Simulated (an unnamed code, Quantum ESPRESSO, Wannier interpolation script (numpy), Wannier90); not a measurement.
# Berry curvature and Hall response of Fe, part 4 of 4

Wanted: a Wannier model of Fe with spin–orbit coupling, checked against the run, and its Hall response.

Quantum ESPRESSO and Wannier90; PBEsol, plane waves, spinors with spin–orbit coupling; Wannier interpolation.

So far. Step 9 (Sums over the zone): On the meshes from coarse to fine the spin Hall component z:xy at 300 K reads 84, 63 and 89 (hbar/e) S/cm. The last step changes it by about 29 %, so the sum is not converged.

The database entry behind the starting cell differs from later determinations by our own check (an axis about 0.7 % long against later determinations), so it need not match the best structure at ambient conditions.

## Step 10: Spin Hall conductivity by postw90

Level of this step: PBEsol plane-wave DFT on spinors with spin-orbit coupling, PseudoDojo norm-conserving fully relativistic potentials; Wannier interpolation, rigid bands, intrinsic parts; majority spin along the axis (Wannier90).

postw90 gives one component by its own formula, as a check of size and sign.

Contents of w.win:

```
(the same file with)
berry = true
berry_task = shc
shc_method = qiao
berry_kmesh = 21 21 21
shc_alpha = 1
shc_beta = 2
shc_gamma = 3
kubo_adpt_smr = false
kubo_smr_fixed_en_width = 0.1
fermi_energy_min = 16.1100
fermi_energy_max = 18.1100
fermi_energy_step = 0.1
```

The run is started by

```console
$ OMP_NUM_THREADS=1 mpirun -n 2 postw90.x w > shc.out
```

The program printed:

```text
[excerpt: banners, tables of k-points and intermediate centres left out]
                                    SYSTEM
                                    ------
                              Lattice Vectors (Ang)
                    a_1    -1.443000   1.443000   1.443000
                    a_2     1.443000  -1.443000   1.443000
                    a_3     1.443000   1.443000  -1.443000
                   Unit Cell Volume:      12.01874  (Ang^3)
                        Reciprocal-Space Vectors (Ang^-1)
                    b_1     0.000000   2.177126   2.177126
                    b_2     2.177126   0.000000   2.177126
                    b_3     2.177126   2.177126   0.000000
 *----------------------------------------------------------------------------*
 |   Site       Fractional Coordinate          Cartesian Coordinate (Ang)     |
 +----------------------------------------------------------------------------+
 | fe   1   0.00000   0.00000   0.00000   |    0.00000   0.00000   0.00000    |
 *----------------------------------------------------------------------------*
 *-------------------------------- POSTW90 -----------------------------------*
 |  Number of Wannier Functions               :                18             |
 |  Number of electrons per state             :                 1             |
 |  Scissor shift applied to conduction bands :             0.000             |
 |  Number of valence bands                   :       not defined             |
 |  Fermi energy     :      21 steps from   16.110 to   18.110 eV             |
 |  Output verbosity (1=low, 5=high)          :                 1             |
 |  Timing Level (1=low, 5=high)              :                 1             |
 |  Optimisation (0=memory, 3=speed)          :                 3             |
[... cut ...]
 +----------------------------------------------------------------------------+
 | Completeness relation is fully satisfied [Eq. (B1), PRB 56, 12847 (1997)]  |
 +----------------------------------------------------------------------------+
 |                  b_k Vectors (Ang^-1) and Weights (Ang^2)                  |
 |                  ----------------------------------------                  |
 |            No.         b_k(x)      b_k(y)      b_k(z)        w_b           |
 |            ---        --------------------------------     --------        |
 +----------------------------------------------------------------------------+
 |                           b_k Directions (Ang^-1)                          |
 |                           -----------------------                          |
 |            No.           x           y           z                         |
 |            ---        --------------------------------                     |
 +----------------------------------------------------------------------------+
 Reading restart information from file w.chk :
 written on   at 21:06:41 ... done
 Reading overlaps from w.mmn in get_AA_R
 Reading spin matrices from w.spn in get_SS_R : Created
 Reading spin matrices from w.spn in get_SHC_R : Created
 Reading overlaps from w.mmn in get_SHC_R
 Properties calculated in module  b e r r y
   * Spin Hall Conductivity
     Qiao's SHC (Phys.Rev.B 98.214402)
     Fermi energy scan
 Calculation started
 Interpolation grid: 21 21 21
 Using fixed smearing
       fixed smearing width    0.100 eV
 Output data files related to Spin Hall conductivity:
   * w-shc-fermiscan.dat
 All done: postw90 exiting
```

T = 0 K, mesh [21, 21, 21]. Table of spin Hall conductivity, z:xy by shift of the Fermi energy, zero at the Fermi energy typed for the model:

| shift of the Fermi energy (eV) | spin Hall conductivity, z:xy ((hbar/e) S/cm) |
| --- | --- |
| -1.000 | 67.3 |
| -0.900 | 576 |
| -0.800 | 79 |
| -0.700 | 30.4 |
| -0.600 | 18.6 |
| -0.500 | 14.6 |
| -0.400 | 36.7 |
| -0.300 | 50 |
| -0.200 | 3.7 |
| -0.100 | -3.9 |
| 0.000 | 59.8 |
| 0.100 | 6.5 |
| 0.200 | -74.5 |
| 0.300 | -100 |
| 0.400 | -67.5 |
| 0.500 | -76.7 |
| 0.600 | -53.5 |
| 0.700 | -125 |
| 0.800 | -79.8 |
| 0.900 | -86.6 |
| 1.000 | -58 |

The scan is centred on the Fermi energy typed for the model. At zero temperature and on this coarse mesh it is a rough check: at zero shift it gives 59.8, and the dense sum at 300 K gave 89.1 for this component. The two also damp close pairs of states differently (0.1 and 0.02 eV), which matters where spin–orbit splittings are that small.

## Step 11: A check by hand

The volume an atom is 12.02 Å³, and its cube root, d = 2.29 Å, serves as a length scale. One conductance quantum over that length gives (e²/h)/d = 3.874×10⁻⁵ S / 2.29×10⁻⁸ cm = 1692 S/cm. The computed -750 S/cm is -0.44 of that. For a sample with a resistivity of 50 μΩ cm (σ = 2×10⁴ S/cm, a value assumed for the example) the Hall angle would be -750/20000 = -3.8 %.

## Step 12: Outcome

| Item | Value |
| --- | --- |
| state | ferromagnetic |
| anomalous Hall conductivity at 300 K (yz, zx, xy) | 0, 0, -750 S/cm |
| anomalous Nernst conductivity at 300 K (yz, zx, xy) | 0, 0, -0.83 A/(m K) |
| spin Hall conductivity z:xy (spin:current,field) at 300 K | 89 (hbar/e) S/cm |
| Wannier functions | 18, miss along the path 6.5 meV r.m.s. near the Fermi energy |

In words: At 300 K the intrinsic Hall conductivity along the spin axis is -750 S/cm. The spin Hall conductivity z:xy is 89 (hbar/e) S/cm (in doubt, see below). Within ±1.0 eV this spin Hall component is largest in size, about 793, with the Fermi energy shifted by -0.90 eV, and it changes sign in that range; away from zero shift the mesh wasn't checked. In doubt: the spin Hall value (not converged in the mesh; on the coarsest mesh the averaging over the point group removed a part that isn't small against it). A shift of the Fermi energy by ±0.1 eV moves the largest component between -803 and -693 S/cm. The Nernst value follows the slope of the Hall curve: the Mott formula on that slope gives -0.79 A/(m K) against -0.83 from the full integral. The curvature on the map reaches about 18 Å². The search found 3 touching points with a Chern number within 0.2 eV of the Fermi energy; their charges sum to +1, so the list is not whole. In the results only the spin Hall component with the spin along the moments is given; where spin–orbit splittings are small, it also hangs on the damping of close pairs (0.02 eV here). Only the intrinsic part is computed; wherever there are carriers, scattering adds side-jump and skew parts of either sign. The typed magnetic state was kept.

Computed beside measured (counted along the magnetisation):

| run | computed (S/cm) | measured | ratio |
| --- | --- | --- | --- |
| PBEsol | 750 | 1032 | 0.73 |

Verdict: The last run gives 0.73 of the measured value, the right size but not more. The cited paper computes 753 S/cm itself, close to the value here, so the miss is not peculiar to this run. The direction of the moments in the measurement isn't matched here. Measured values hold side-jump and skew-scattering parts, disorder and temperature, and differ between samples; the intrinsic part is sensitive to where the functional puts states near the Fermi energy.

[Logs and program files are shortened in this print: banners, set-up blocks, solver, clock and traceback lines can be left out without a mark of their own.]

[Logs are printed without paths, hosts, clocks, repeated set-up lines and the standing remarks that a program may print on its own settings, such as how far it seeks lower states.]

[Hosts, paths, dates, database ids (printed as entryN), source tags and the programs' standing remarks are cut or masked in the printed files.]

[Where a cell is said to come from a database of computed structures, the database is the Materials Project.]

[Lattice constants of own cells that a recipe calls measured were typed without a cited source.]

[This study's Quantum ESPRESSO runs used version 7.5.]
